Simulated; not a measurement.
# The substitutional impurity Ca_Mg in MgO (Fm-3m) at charge +1

One charge state (+1) of a substitutional impurity in MgO (Fm-3m), run in a cell of 54 host atoms with 1 Mg taken out and 1 Ca put in.

Program: an electronic-structure code. Level of theory: plane-wave PAW DFT, r2SCAN; relaxation and single points of a defect supercell at fixed charge in a uniform background. Results are calculated unless marked as measured.

### 1. The starting structure

The cell holds 54 atoms: 26 Mg, 27 O and 1 Ca. Its edges and angles: a = 8.925 Å, b = 8.925 Å, c = 8.925 Å, α = 60.0°, β = 60.0°, γ = 60.0°. It derives from MgO (space group Fm-3m). Nearest the centre at fractional (0.667, 0.667, 0.333): Ca51 at 0.00 Å, O28 at 2.10 Å, O44 at 2.10 Å, O32 at 2.10 Å, O34 at 2.10 Å, O46 at 2.10 Å, O50 at 2.10 Å, Mg9 at 2.98 Å. The cell carries charge +1.

The host's dielectric constants go in as inputs: 3.24 for the electrons alone, 10.37 with the ions, from a response run on this crystal (DFPT, PBEsol) at that run's own cell.

The cell's shortest repeat is 8.9 Å.

The total moment is held at 1 μB.

### 2. Geometry, r2SCAN

Random displacements of about 0.05 Å break the site symmetry at the start, so that the relaxation can reach a distorted minimum if there is one. Forces are taken at one point at (¼, ¼, ¼). The cell holds 1 electron fewer than the neutral one, with a uniform background that keeps it neutral on the whole. The electron count is odd, so at least one spin is unpaired; this run locks the moment at 1 μB.

qp1_M1.relax/input.yaml

```yaml
crystal:
  lattice:
    - [0.0, 6.31124291, 6.31124291]
    - [6.31124291, 0.0, 6.31124291]
    - [6.31124291, 6.31124291, 0.0]
  atoms:
    - { symbol: Mg, position: [0.0, 0.0, 0.0] }
    - { symbol: O, position: [0.16666667, 0.16666667, 0.16666667] }
    - { symbol: Mg, position: [0.0, 0.0, 0.33333333] }
    - { symbol: O, position: [0.16666667, 0.16666667, 0.5] }
    - { symbol: Mg, position: [0.0, 0.0, 0.66666667] }
    - { symbol: O, position: [0.16666667, 0.16666667, 0.83333333] }
    - { symbol: Mg, position: [0.0, 0.33333333, 0.0] }
    - { symbol: O, position: [0.16666667, 0.5, 0.16666667] }
    - { symbol: Mg, position: [0.0, 0.33333333, 0.33333333] }
    - { symbol: O, position: [0.16666667, 0.5, 0.5] }
    - { symbol: Mg, position: [0.0, 0.33333333, 0.66666667] }
    - { symbol: O, position: [0.16666667, 0.5, 0.83333333] }
    - { symbol: Mg, position: [0.0, 0.66666667, 0.0] }
    - { symbol: O, position: [0.16666667, 0.83333333, 0.16666667] }
    - { symbol: Mg, position: [0.0, 0.66666667, 0.33333333] }
    - { symbol: O, position: [0.16666667, 0.83333333, 0.5] }
    - { symbol: Mg, position: [0.0, 0.66666667, 0.66666667] }
    - { symbol: O, position: [0.16666667, 0.83333333, 0.83333333] }
    - { symbol: Mg, position: [0.33333333, 0.0, 0.0] }
    - { symbol: O, position: [0.5, 0.16666667, 0.16666667] }
    - { symbol: Mg, position: [0.33333333, 0.0, 0.33333333] }
    - { symbol: O, position: [0.5, 0.16666667, 0.5] }
    - { symbol: Mg, position: [0.33333333, 0.0, 0.66666667] }
    - { symbol: O, position: [0.5, 0.16666667, 0.83333333] }
    - { symbol: Mg, position: [0.33333333, 0.33333333, 0.0] }
    - { symbol: O, position: [0.5, 0.5, 0.16666667] }
    - { symbol: Mg, position: [0.33333333, 0.33333333, 0.33333333] }
    - { symbol: O, position: [0.5, 0.5, 0.5] }
    - { symbol: Mg, position: [0.33333333, 0.33333333, 0.66666667] }
    - { symbol: O, position: [0.5, 0.5, 0.83333333] }
    - { symbol: Mg, position: [0.33333333, 0.66666667, 0.0] }
    - { symbol: O, position: [0.5, 0.83333333, 0.16666667] }
    - { symbol: Mg, position: [0.33333333, 0.66666667, 0.33333333] }
    - { symbol: O, position: [0.5, 0.83333333, 0.5] }
    - { symbol: Mg, position: [0.33333333, 0.66666667, 0.66666667] }
    - { symbol: O, position: [0.5, 0.83333333, 0.83333333] }
    - { symbol: Mg, position: [0.66666667, 0.0, 0.0] }
    - { symbol: O, position: [0.83333333, 0.16666667, 0.16666667] }
    - { symbol: Mg, position: [0.66666667, 0.0, 0.33333333] }
    - { symbol: O, position: [0.83333333, 0.16666667, 0.5] }
    - { symbol: Mg, position: [0.66666667, 0.0, 0.66666667] }
    - { symbol: O, position: [0.83333333, 0.16666667, 0.83333333] }
    - { symbol: Mg, position: [0.66666667, 0.33333333, 0.0] }
    - { symbol: O, position: [0.83333333, 0.5, 0.16666667] }
    - { symbol: Mg, position: [0.66666667, 0.33333333, 0.33333333] }
    - { symbol: O, position: [0.83333333, 0.5, 0.5] }
    - { symbol: Mg, position: [0.66666667, 0.33333333, 0.66666667] }
    - { symbol: O, position: [0.83333333, 0.5, 0.83333333] }
    - { symbol: Mg, position: [0.66666667, 0.66666667, 0.0] }
    - { symbol: O, position: [0.83333333, 0.83333333, 0.16666667] }
    - { symbol: Ca, position: [0.66666667, 0.66666667, 0.33333333] }
    - { symbol: O, position: [0.83333333, 0.83333333, 0.5] }
    - { symbol: Mg, position: [0.66666667, 0.66666667, 0.66666667] }
    - { symbol: O, position: [0.83333333, 0.83333333, 0.83333333] }
  host:
    repeats: [3, 3, 3]
    atoms:
      - { symbol: Mg, position: [0.0, 0.0, 0.0] }
      - { symbol: O, position: [0.5, 0.5, 0.5] }
total_charge: 1
basis:
  ecutwfc: 500
  xc_grid: 2
hamiltonian:
  xc: r2scan
  pseudopotentials: { kind: paw, paw: { folder: soft_1 } }
kpoints:
  mp_grid: { grid: [1, 1, 1], shift: [0.25, 0.25, 0.25] }
magnetization:
  spin_polarized: true
  initial_magnetization: 1
  spin_locking: { lock_magnetization: hard }
scf:
  occupations: { method: fixed }
  max_iter: 100
output:
  forces: true
  charged_corrections:
    epsilon: 3.24
    static_epsilon: 10.37
    defect_position: [0.666667, 0.666667, 0.333333]
relax:
  f_tol: 0.02
  max_steps: 80
  random_displacement: { amplitude: 0.05, seed: 1637 }
checkpoint:
  write: "../qp1_M1.relax.run"
  compress: false
  write_wavefunctions: true
  write_every: 100000
```

Launch:

```
> dft run input.yaml --threads 4 --pin off --max-ram 7536MiB --backend cpu --events-out ev --progress --plain --runs-dir out
```

Numbers of over 12 decimals in the logs are rounded to 6 here.

The program printed:

```text
[... repeated set-up lines and file paths are left out, and long positions are rounded to six places ...]
Warning: This run holds its total moment fixed (magnetization.spin_locking.lock_magnetization: hard) and mixes its density by anderson or broyden (scf.mixing.algorithm, typed or taken by auto). [...]
Engine: dft, aarch64-unknown-linux-gnu
Pseudopotentials: kind: paw
Pseudopotential: Mg, paw, valence charge 10, recommended cutoff 500 eV (meta_gga), soft_1/Mg.paw
Pseudopotential: O, paw, valence charge 6, recommended cutoff 500 eV (meta_gga), soft_1/O.paw
Pseudopotential: Ca, paw, valence charge 10, recommended cutoff 500 eV (meta_gga), soft_1/Ca.paw
Functional definition: r2SCAN
  parameter k0 = 0.174
  parameter k1 = 0.065
  parameter a1 = 4.9479
  exchange = r2scan_x(k0 = k0, k1 = k1, a1 = a1)
  correlation = r2scan_c
Crystal: 54 atoms, lattice volume = 502.776 Å³
Basis set: ecut = 500 eV, 12675 PW (Γ), exchange–correlation on 144×144×144 points (8 copies of the dense FFT grid, shifted against one another)
Bands: 270, of which v1, the nominal top of the filled ones, is band 216 counted from 1 (215 counted from 0)
Symmetry: 1 space group operations
k-points: 1
Non-local potential: Mg, projectors of the file, l = 0: 3, l = 1: 2, l = 2: 1
Non-local potential: O, projectors of the file, l = 0: 2, l = 1: 2, l = 2: 1
Non-local potential: Ca, projectors of the file, l = 0: 3, l = 1: 2, l = 2: 2
PAW form: soft (Blöchl's): semilocal exchange-correlation on the pseudo side does not see the compensation charge
PAW frozen core: Mg, regenerated for the run's functional (the file was generated under x = pbe(κ = 0.804, μ = 0.219515), c = pbe(β = 0.066725))
PAW frozen core: O, regenerated for the run's functional (the file was generated under x = pbe(κ = 0.804, μ = 0.219515), c = pbe(β = 0.066725))
PAW frozen core: Ca, regenerated for the run's functional (the file was generated under x = pbe(κ = 0.804, μ = 0.219515), c = pbe(β = 0.066725))
PAW one-centre angular grid: Mg, 302 points (default); XC on 224 Gauss nodes
PAW one-centre angular grid: O, 302 points (default); XC on 160 Gauss nodes
PAW one-centre angular grid: Ca, 302 points (default); XC on 160 Gauss nodes
Initial density: superposition of atomic densities (chi_scale 0.1, normalization cell, long waves kept (reshape's long-wave potential 0.08 eV rms))
Starting moments: Σ|m| = 1 μB on 54 of 54 sites
Initial wavefunctions: pseudopotential atomic-orbital guess
Functional: x = r2scan, c = r2scan; τ floored in thin density (d = 2e-4 eV/Å³)
SCF iter   1: F=—  HF=-67346.470715 eV  |F-HF|=—  |Δ(HF+E_count)|=         —  Δρ=4.51e-2 (↑4.11e-2 ↓4.51e-2)  dr2=2.59e1  dr2_τ=4.99e-1  dr2_m=1.11e-1  M=1.000 μB ∫|m|=1.045 μB  β_m=1.20  ethr=3.10e-3  ⟨swp⟩=6.0  Hψ=1652  notcnv=0  defer=100
preconditioner: auto → Resta (q_TF=auto, 2.659 Å⁻¹)  ε∞=3.0  [insulator: Δε(μ)=0.017 eV  Ē_g=17.232 eV  n_scr=168 (ndim 8)  ℏωp=24.6 eV  f_vac=0.000  ε∞_Penn≈3.0]
spin=Collinear: Resta preconditioning applied to the charge; magnetization (m = ρ↑ − ρ↓) channel mixes plain (no charge-response kernel on spin).
SCF iter   2: F=—  HF=-67350.184231 eV  |F-HF|=—  |Δ(HF+E_count)|=    3.71e0  Δρ=3.00e-2 (↑3.00e-2 ↓2.93e-2)  dr2=1.25e1  dr2_τ=8.95e-2  dr2_m=1.12e-2  M=1.000 μB ∫|m|=1.176 μB  β_m=1.20  ethr=3.10e-3  ⟨swp⟩=3.5  Hψ=919  notcnv=0  defer=103  κ⁻¹=1.0e0(r=1)
SCF iter   3: F=—  HF=-67353.343338 eV  |F-HF|=—  |Δ(HF+E_count)|=    3.16e0  Δρ=1.24e-2 (↑1.01e-2 ↓1.24e-2)  dr2=1.80e0  dr2_τ=2.99e-2  dr2_m=3.51e-2  M=1.000 μB ∫|m|=1.231 μB  β_m=1.20  ethr=2.90e-3  ⟨swp⟩=3.0  Hψ=1413  notcnv=0  defer=105  κ⁻¹=8.1e-2(r=2)
SCF iter   4: F=—  HF=-67354.217294 eV  |F-HF|=—  |Δ(HF+E_count)|=   8.74e-1  Δρ=6.12e-3 (↑6.12e-3 ↓5.68e-3)  dr2=4.22e-1  dr2_τ=1.08e-2  dr2_m=1.09e-2  M=1.000 μB ∫|m|=1.192 μB  β_m=1.20  ethr=4.19e-4  ⟨swp⟩=2.5  Hψ=637  notcnv=0  defer=105  κ⁻¹=5.4e-2(r=3)
SCF iter   5: F=—  HF=-67354.539343 eV  |F-HF|=—  |Δ(HF+E_count)|=   3.22e-1  Δρ=4.12e-3 (↑3.32e-3 ↓4.12e-3)  dr2=1.54e-1  dr2_τ=3.59e-3  dr2_m=6.57e-3  M=1.000 μB ∫|m|=1.188 μB  β_m=1.20  ethr=9.79e-5  ⟨swp⟩=2.0  Hψ=620  notcnv=0  defer=105  κ⁻¹=6.4e-3(r=4)
SCF iter   6: F=—  HF=-67354.592040 eV  |F-HF|=—  |Δ(HF+E_count)|=   5.27e-2  Δρ=2.68e-3 (↑2.03e-3 ↓2.68e-3)  dr2=5.88e-2  dr2_τ=1.37e-3  dr2_m=4.23e-3  M=1.000 μB ∫|m|=1.188 μB  β_m=1.20  ethr=3.58e-5  ⟨swp⟩=2.0  Hψ=670  notcnv=0  defer=105  κ⁻¹=3.6e-3(r=5)
SCF iter   7: F=—  HF=-67354.611899 eV  |F-HF|=—  |Δ(HF+E_count)|=   1.99e-2  Δρ=8.18e-4 (↑7.59e-4 ↓8.18e-4)  dr2=7.33e-3  dr2_τ=1.57e-4  dr2_m=2.53e-4  M=1.000 μB ∫|m|=1.185 μB  β_m=1.20  ethr=1.36e-5  ⟨swp⟩=2.5  Hψ=919  notcnv=0  defer=105  κ⁻¹=8.6e-4(r=6)
SCF iter   8: F=—  HF=-67354.616529 eV  |F-HF|=—  |Δ(HF+E_count)|=   4.63e-3  Δρ=4.51e-4 (↑3.40e-4 ↓4.51e-4)  dr2=1.71e-3  dr2_τ=4.72e-5  dr2_m=1.01e-4  M=1.000 μB ∫|m|=1.186 μB  β_m=1.20  ethr=1.70e-6  ⟨swp⟩=2.0  Hψ=716  notcnv=0  defer=105  κ⁻¹=2.1e-4(r=7)
SCF iter   9: F=—  HF=-67354.618003 eV  |F-HF|=—  |Δ(HF+E_count)|=   1.47e-3  Δρ=2.08e-4 (↑2.02e-4 ↓2.08e-4)  dr2=3.59e-4  dr2_τ=1.29e-5  dr2_m=6.29e-6  M=1.000 μB ∫|m|=1.186 μB  β_m=1.20  ethr=3.97e-7  ⟨swp⟩=2.0  Hψ=608  notcnv=0  defer=105  κ⁻¹=2.2e-5(r=8)
SCF iter  10: F=—  HF=-67354.618598 eV  |F-HF|=—  |Δ(HF+E_count)|=   5.95e-4  Δρ=1.38e-4 (↑1.28e-4 ↓1.38e-4)  dr2=1.45e-4  dr2_τ=5.21e-6  dr2_m=2.49e-6  M=1.000 μB ∫|m|=1.186 μB  β_m=1.20  ethr=8.32e-8  ⟨swp⟩=2.0  Hψ=577  notcnv=0  defer=105  κ⁻¹=8.3e-6(r=8)
SCF iter  11: F=—  HF=-67354.618929 eV  |F-HF|=—  |Δ(HF+E_count)|=   3.31e-4  Δρ=4.85e-5 (↑4.85e-5 ↓4.61e-5)  dr2=2.18e-5  dr2_τ=5.14e-7  dr2_m=2.41e-7  M=1.000 μB ∫|m|=1.185 μB  β_m=1.20  ethr=3.36e-8  ⟨swp⟩=2.0  Hψ=872  notcnv=0  defer=105  κ⁻¹=1.9e-5(r=8)
SCF iter  12: F=—  HF=-67354.618957 eV  |F-HF|=—  |Δ(HF+E_count)|=   2.86e-5  Δρ=2.17e-5 (↑1.71e-5 ↓2.17e-5)  dr2=3.06e-6  dr2_τ=9.93e-8  dr2_m=2.40e-7  M=1.000 μB ∫|m|=1.185 μB  β_m=1.20  ethr=2.32e-9  ⟨swp⟩=4.0  Hψ=1441  notcnv=0  κ⁻¹=1.7e-5(r=8)
SCF iter  13: F=-67354.618959 eV  HF=-67354.618958 eV  |F-HF|=7.86e-7  |Δ(HF+E_count)|=   7.08e-7  Δρ=1.07e-5 (↑1.07e-5 ↓1.07e-5)  dr2=8.32e-7  dr2_τ=2.55e-8  dr2_m=6.63e-9  M=1.000 μB ∫|m|=1.185 μB  ethr=7.10e-10  ⟨swp⟩=3.0  Hψ=1071  notcnv=0
SCF 1 converged in 13 iterations: F = -67354.618959 eV  dr2 = 8.32e-7
  greatest PAW one-centre occupation: 1.000 electrons in one spin orbital (limit 2), on the Mg atom at site 2 (counted from 0), in its partial waves of l = 0
[...]
SCF iter   5: F=—  HF=-67356.206841 eV  |F-HF|=—  |Δ(HF+E_count)|=   1.77e-6  Δρ=7.63e-6 (↑6.91e-6 ↓7.63e-6)  dr2=4.06e-7  dr2_τ=4.89e-9  dr2_m=1.42e-8  M=1.000 μB ∫|m|=1.189 μB  β_m=1.20  ethr=7.80e-10  ⟨swp⟩=2.0  Hψ=872  notcnv=0  defer=98  κ⁻¹=1.1e-3(r=4)
SCF iter   6: F=—  HF=-67356.206841 eV  |F-HF|=—  |Δ(HF+E_count)|=   1.72e-7  Δρ=6.59e-6 (↑4.59e-6 ↓6.59e-6)  dr2=2.19e-7  dr2_τ=2.64e-9  dr2_m=7.45e-9  M=1.000 μB ∫|m|=1.189 μB  β_m=1.20  ethr=2.32e-11  ⟨swp⟩=3.0  Hψ=1384  notcnv=0  κ⁻¹=3.2e-4(r=5)
SCF iter   7: F=—  HF=-67356.206841 eV  |F-HF|=—  |Δ(HF+E_count)|=   7.23e-8  Δρ=5.32e-6 (↑3.56e-6 ↓5.32e-6)  dr2=1.38e-7  dr2_τ=1.25e-9  dr2_m=5.44e-9  M=1.000 μB ∫|m|=1.189 μB  β_m=1.20  ethr=5.09e-11  ⟨swp⟩=2.0  Hψ=653  notcnv=0  defer=98  κ⁻¹=7.4e-5(r=6)
SCF iter   8: F=—  HF=-67356.206841 eV  |F-HF|=—  |Δ(HF+E_count)|=   5.45e-8  Δρ=4.25e-6 (↑2.50e-6 ↓4.25e-6)  dr2=8.24e-8  dr2_τ=4.79e-10  dr2_m=4.00e-9  M=1.000 μB ∫|m|=1.189 μB  β_m=1.20  ethr=2.32e-11  ⟨swp⟩=3.0  Hψ=1200  notcnv=0  κ⁻¹=1.5e-5(r=7)
SCF iter   9: F=—  HF=-67356.206841 eV  |F-HF|=—  |Δ(HF+E_count)|=   2.02e-8  Δρ=3.74e-6 (↑2.27e-6 ↓3.74e-6)  dr2=6.40e-8  dr2_τ=3.57e-10  dr2_m=2.74e-9  M=1.000 μB ∫|m|=1.189 μB  β_m=1.20  ethr=1.91e-11  ⟨swp⟩=3.0  Hψ=1169  notcnv=0  κ⁻¹=8.0e-6(r=8)
SCF iter  10: F=—  HF=-67356.206841 eV  |F-HF|=—  |Δ(HF+E_count)|=   3.45e-8  Δρ=2.61e-6 (↑1.77e-6 ↓2.61e-6)  dr2=3.38e-8  dr2_τ=2.45e-10  dr2_m=1.28e-9  M=1.000 μB ∫|m|=1.189 μB  β_m=1.20  ethr=1.49e-11  ⟨swp⟩=3.0  Hψ=1200  notcnv=0  κ⁻¹=4.1e-5(r=8)
SCF iter  11: F=-67356.206841 eV  HF=-67356.206841 eV  |F-HF|=3.23e-9  |Δ(HF+E_count)|=   2.25e-8  Δρ=1.21e-6 (↑9.17e-7 ↓1.21e-6)  dr2=9.25e-9  dr2_τ=1.45e-10  dr2_m=2.34e-10  M=1.000 μB ∫|m|=1.189 μB  ethr=7.85e-12  ⟨swp⟩=3.5  Hψ=1208  notcnv=0
SCF 6 converged in 11 iterations: F = -67356.206841 eV  dr2 = 9.25e-9
relax step   6: F+E_penalty+E_count = -67356.20684139 eV  Δ(F+E_penalty+E_count) = -2.211e-4 eV  max|allowed force component| = 6.162e-3 eV/Å  Δτ_max = 0.0018 Å  (11 SCF iters, accepted)
NSCF: frozen V_eff on 1 k-points
the band table was solved once a step of the walk had ended and its energy, with any forces and stress, was formed, with the checks that follow a solve (2273 applications of the Hamiltonian). They found nothing against the state; [...]
iter 1 solved again at ethr=2.18e-12 eV; its pass at ethr=3.10e-3 eV (dr2=9.41e-9 eV) is discarded
SCF iter   1: F=—  HF=-67356.206841 eV  |F-HF|=—  |Δ(HF+E_count)|=         —  Δρ=1.21e-6 (↑9.16e-7 ↓1.21e-6)  dr2=9.24e-9  dr2_τ=1.45e-10  dr2_m=2.37e-10  M=1.000 μB ∫|m|=1.189 μB  β_m=1.20  ethr=2.18e-12  ⟨swp⟩=2.5  Hψ=1930  notcnv=0
SCF iter   2: F=-67356.206841 eV  HF=-67356.206841 eV  |F-HF|=2.31e-9  |Δ(HF+E_count)|=   2.05e-9  Δρ=1.00e-6 (↑7.47e-7 ↓1.00e-6)  dr2=6.09e-9  dr2_τ=7.21e-11  dr2_m=1.15e-10  M=1.000 μB ∫|m|=1.189 μB  ethr=2.14e-12  ⟨swp⟩=2.0  Hψ=979  notcnv=0
SCF 7 converged in 2 iterations: F = -67356.206841 eV  dr2 = 6.09e-9
NSCF: frozen V_eff on 1 k-points
the band table was solved once a step of the walk had ended and its energy, with any forces and stress, was formed, with the checks that follow a solve (1589 applications of the Hamiltonian). They found nothing against the state; [...]
SCF converged after 2 iterations
Stability not checked: this state was not tested for a lower state beside it, because the mixer in use, unlike msr1, does not test its closes by its own steps (another_mixer; see scf.mixing.algorithm and scf.lower_state_search)
Magnetization: 1.0000 μB (216.0000 up, 215.0000 down)
Absolute magnetization: 1.1894 μB (∫|ρ↑−ρ↓|, with the PAW one-centre terms)
Spin contamination: 0.0010 ħ² per cell (⟨S²⟩ above its minimum at these occupations)
Per-site moments (μB) at R_I (Å): [(-0.000226731, 0.832162), (0.038155, 0.859676), (-0.000331686, 0.866533), [... 51 left out ...]
Free energy (F): -67356.206841 eV
Harris-Foulkes:  -67356.206841 eV  (|F-HF|=2.31e-9)
Internal energy: -67356.206841 eV  (E = F + TS)
E sigma→0 (E₀):  -67356.206841 eV
Fermi energy:    7.840024 (↑ 7.804496, ↓ 7.840024) eV
--- Per-component energies (eV) ---
  E_band       = -8152.451475
  E_kinetic    = 6784.717592
  E_local      = -44772.733022  (includes V_loc(G=0)·N_el)
  E_nonlocal   = 6555.542641
  E_hartree    = 14897.626312
  E_xc         = -2759.685835
  E_vxc        = -3971.825410  (∫ρ·V_xc dr)
  E_paw        = -13235.684998  (= ΣΔE_a)
  E_vpaw       = -2796.120609  (= ΣTr[D̂ρ^β])
  E_aug_tail   = 0.007409  (compensation charges beyond the density's cutoff)
  E_vtau       = 252.707441  (kinetic-family band-sum trace: ∫τ·v_τ [+ j·A + Jᵃ·Aᵃ] dr)
  E_ewald      = -34824.232454
  E_core_change = -1.764486  (= ΣΔE_core)
  E_smearing   = -0.000000  (= −TS)
  E_closure    = 0.000000  (closes the sum)
  E_deformation_potential = 18.718271  (in the stress; not in F)
  Σ components = -67356.206841   (vs F -67356.206841, Δ=0.00e0)
--- Forces (eV/Å), atoms counted from 1 ---
  atom   1  Mg    -0.00344085     0.00162084     0.00360297
  atom   2  O      0.00175617    -0.00149742    -0.00164481
  [... 25 atoms left out ...]
  atom  28  O      0.00066716     0.00026544     0.00135588
  [... 3 atoms left out ...]
  atom  32  O      0.00015482    -0.00027465     0.00011259
  [... 1 atom left out ...]
  atom  34  O     -0.00155362    -0.00061076    -0.00059426
  atom  35  Mg    -0.00114878     0.00194042    -0.00149202
  [... 8 atoms left out ...]
  atom  44  O      0.00121701    -0.00017076    -0.00105667
  [... 1 atom left out ...]
  atom  46  O     -0.00059730    -0.00004029    -0.00188403
  atom  47  Mg     0.00277975    -0.00316753    -0.00207606
  [... 2 atoms left out ...]
  atom  50  O      0.00078794    -0.00094355     0.00227389
  atom  51  Ca    -0.00096942    -0.00072361     0.00118740
  [... 1 atom left out ...]
  atom  53  Mg     0.00181914    -0.00020518    -0.00346052
  [... 1 atom left out ...]
  max |Σ_I F_I| component: 1.92e-2 eV/Å
--- Charged-cell corrections in eV (Makov–Payne, q = +1.000 e, ε = 10.370) ---
  F (periodic)     = -67356.206841  (uncorrected; the corrections below are reported, never added to it)
  E_corr1          = +0.252188  (monopole, q²α_M/2εL)
  F Makov-Payne    = -67355.954653  (F + E_corr1; no measured alignment; for a localised charge, not one spread in a band: unchecked)
  no potential alignment in this run, which stands beside a crystal: run the host's input off dft write-host-input, and read the two finished runs by dft place-levels (neither reads a slab, a wire or a sheet, whose cell leaves a vacuum)
--- Band table (eV) ---
  k-point 0 ↑: bands = ["-67.0325", "-67.0305", "-67.0220", "-67.0200", [... 262 left out ...] "21.4104", "21.4516", "21.4731", "21.5318"]
  k-point 0 ↓: bands = ["-67.0329", "-67.0309", "-67.0225", "-67.0204", [... 262 left out ...] "21.4524", "21.4980", "21.5079", "21.5545"]
--- Relaxed structure (6 steps of the walk, 5 accepted, 0 SCFs on fresh bases) ---
  F+E_penalty+E_count = -67356.20684139 eV   max|allowed force component| = 6.162e-3 eV/Å
  atoms:
    - { symbol: Mg, position: [0.000946, 0.001894, -0.001743] }
    - { symbol: O, position: [0.166439, 0.167005, 0.165975] }
    [... 25 atoms left out ...]
    - { symbol: O, position: [0.491287, 0.492270, 0.508158] }
    [... 3 atoms left out ...]
    - { symbol: O, position: [0.491391, 0.842163, 0.157590] }
    [... 1 atom left out ...]
    - { symbol: O, position: [0.491037, 0.841551, 0.507906] }
    - { symbol: Mg, position: [0.330144, 0.666941, 0.669020] }
    [... 8 atoms left out ...]
    - { symbol: O, position: [0.841968, 0.492289, 0.157487] }
    [... 1 atom left out ...]
    - { symbol: O, position: [0.841651, 0.491639, 0.507824] }
    - { symbol: Mg, position: [0.666570, 0.330615, 0.669275] }
    [... 2 atoms left out ...]
    - { symbol: O, position: [0.841690, 0.841507, 0.157255] }
    - { symbol: Ca, position: [0.666490, 0.666879, 0.332753] }
    [... 1 atom left out ...]
    - { symbol: Mg, position: [0.666516, 0.666653, 0.669306] }
    [... 1 atom left out ...]
```

Run time: 3.5 min. Hardware: 4 threads of Arm Neoverse V1, shared host; peak memory 2.4 GiB; 14 min of CPU time.

Relaxation path:

```tsv
step	energy less that of the first step (eV)	largest force component (eV/Å)
1	0.0000	2.8048
2	-1.2118	0.7607
3	-1.5849	0.0625
4	-1.5769	0.1636
5	-1.5877	0.0204
6	-1.5879	0.0062
```

Relaxation step 4 was tried and not accepted.

The atoms that moved most (Å, from the sites as typed, ahead of the random displacement, the mean shift of all atoms taken out):

```tsv
atom	dx	dy	dz	length
O46	-0.001	0.107	-0.001	0.107
O32	0.001	-0.107	0.001	0.107
O34	0.104	-0.002	-0.005	0.104
O28	0.005	0.002	-0.104	0.104
O44	-0.104	0.002	0.005	0.104
O50	-0.005	-0.002	0.104	0.104
Mg45	-0.021	0.000	-0.021	0.030
Mg39	0.021	-0.001	0.021	0.030
```

The largest force component ends at 0.0062 eV/Å, within the tolerance of 0.02 eV/Å. The energy fell by 1.59 eV, counted from the randomly displaced start.

Neighbours of Ca51 at the end:

```tsv
atom	distance (Å)
O28	2.208
O34	2.208
O50	2.208
O44	2.208
O46	2.210
O32	2.211
Mg35	3.002
Mg13	3.002
Mg47	3.002
Mg21	3.003
Mg9	3.003
Mg37	3.003
Mg53	3.003
Mg15	3.003
Mg33	3.003
Mg49	3.003
```

(Continued in part 2 of 2.)

[Logs are printed without paths, hosts, clocks, repeated set-up lines and the standing remarks that a program may print on its own settings, such as how far it seeks lower states.]

[Hosts, paths, dates, database ids (printed as entryN), source tags and the programs' standing remarks are cut or masked in the printed files.]

[A defect's name tells the site on which it was built; relaxed atoms can leave that site.]

[For some hosts the program warned that the k-mesh of the response run may be too coarse for force constants and the static dielectric constant; such warnings are not shown here.]
